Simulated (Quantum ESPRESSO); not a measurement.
# Calculated records

### CrSe2: energy against a fixed spin moment

The structure is trigonal, space group P-3m1 (No. 164). The conventional cell has a = 3.528 Å, b = 3.528 Å, c = 5.773 Å, α = 90.00°, β = 90.00°, γ = 120.00°. Nearest to Cr lie 6 Se at 2.49 Å. Nearest to Se lie 3 Cr at 2.49 Å. Farther neighbours and most contacts between anions are not listed.

```
Cr Se
1.0
     3.52807    0.00000    0.00000
    -1.76403    3.05539    0.00000
     0.00000    0.00000    5.77303
Cr Se
1 2
Direct
  0.00000 0.00000 0.00000
  0.66667 0.33333 0.75285
  0.33333 0.66667 0.24715
```

```
method                                              : PBEsol; plane waves with GBRV 1.5 PBEsol potentials, no spin-orbit coupling (and 1 further level or step)
program                                             : Quantum ESPRESSO 7.5
settings of one run                                 : GBRV 1.5 PBEsol, potential files Se: se_pbesol_v1.uspp.F.UPF, Cr: cr_pbesol_v1.5.uspp.F.UPF, cutoff 544.23 eV, 8×8×4 k-mesh, 22 bands, fermi-dirac occupations, smearing width 0.05 eV, collinear spin, SCF threshold 6.00e-9, starting moments 3 0 0 μB
cost                                                : 9 runs, 5.1 min in all on 2 MPI ranks of Arm Neoverse V1, shared host (the runs of this entry)
notes                                               : The run is spin-polarised, with a total moment of 2.17 μB a cell (absolute 3.15). The cell holds one seeded atom, so opposed orders, which may lie lower, cannot form in it.
moment of the free run                              : 2.17 μB a cell
energy at zero total moment                         : 627 meV a cell over the lowest
ΔE/ΔM² from the lowest point to 2.44 and to 1.96 μB : 381 and 1004 meV/μB²
```

At zero total moment the site moments vanish, so the 627 meV a cell is the energy of forming them. The points show one minimum alone.

## Fixed-spin-moment curve of CoO

It takes space group I4/mmm (No. 139, tetragonal). Conventional cell: a = 3.016 Å, b = 3.016 Å, c = 4.214 Å, α = 90.00°, β = 90.00°, γ = 90.00°. Nearest to Co lie 6 O at 2.11 to 2.13 Å. Nearest to O lie 6 Co at 2.11 to 2.13 Å. Farther neighbours and most contacts between anions are not listed.

```xyz
2
Lattice="-1.5080 1.5080 2.1072 1.5080 -1.5080 2.1072 1.5080 1.5080 -2.1072" Properties=species:S:1:pos:R:3 pbc="T T T"
Co    0.0000    0.0000    0.0000
O     0.0000    0.0000    2.1072
```

```
method                                              : LDA with U = 3.5 eV on Co d (ortho-atomic projectors); plane waves with GBRV 1.5 LDA potentials, no spin-orbit coupling (and 1 further level or step)
program                                             : Quantum ESPRESSO 7.5
settings of one run                                 : GBRV 1.5 LDA, potential files Co: co_lda_v1.2.uspp.F.UPF, O: o_lda_v1.2.uspp.F.UPF, cutoff 544.23 eV, 10×10×10 k-mesh, 20 bands, fermi-dirac occupations, smearing width 0.136 eV, collinear spin, SCF threshold 4.00e-9, Hubbard form dudarev, Hubbard projectors ortho-atomic, starting moments 3 0 μB
cost                                                : 12 runs, 6 min in all on 2 MPI ranks of Arm Neoverse V1, shared host (the runs of this entry)
notes                                               : The run is spin-polarised, with a total moment of 2.92 μB a cell (absolute 2.94). The cell holds one seeded atom, so opposed orders, which may lie lower, cannot form in it. The smearing term is large for its width, so states at the Fermi level are partly filled: at this level the cell is a metal or has a gap of a few widths at most. Degenerate orbitals of a corrected shell are partly filled. Whether a state of lower symmetry lies under this one was not tested; under a U it often does.
moment of the free run                              : 2.92 μB a cell
energy at zero total moment                         : 611 meV a cell over the lowest
ΔE/ΔM² from the lowest point to 3.15 and to 2.76 μB : 4773 and 280 meV/μB²
```

At zero total moment the site moments vanish, so the 611 meV a cell is the energy of forming them, the change of the Hubbard energy included. The curve has 2 minima, at 1.2 and 2.9 μB, 120 meV a cell apart; under a U the points can lie on different orbital solutions.

[Logs and program files are shortened in this print: banners, set-up blocks, solver, clock and traceback lines can be left out without a mark of their own.]

[Logs are printed without paths, hosts, clocks, repeated set-up lines and the standing remarks that a program may print on its own settings, such as how far it seeks lower states.]

[Hosts, paths, dates, database ids (printed as entryN), source tags and the programs' standing remarks are cut or masked in the printed files.]

[Where a cell is said to come from a database of computed structures, the database is the Materials Project.]
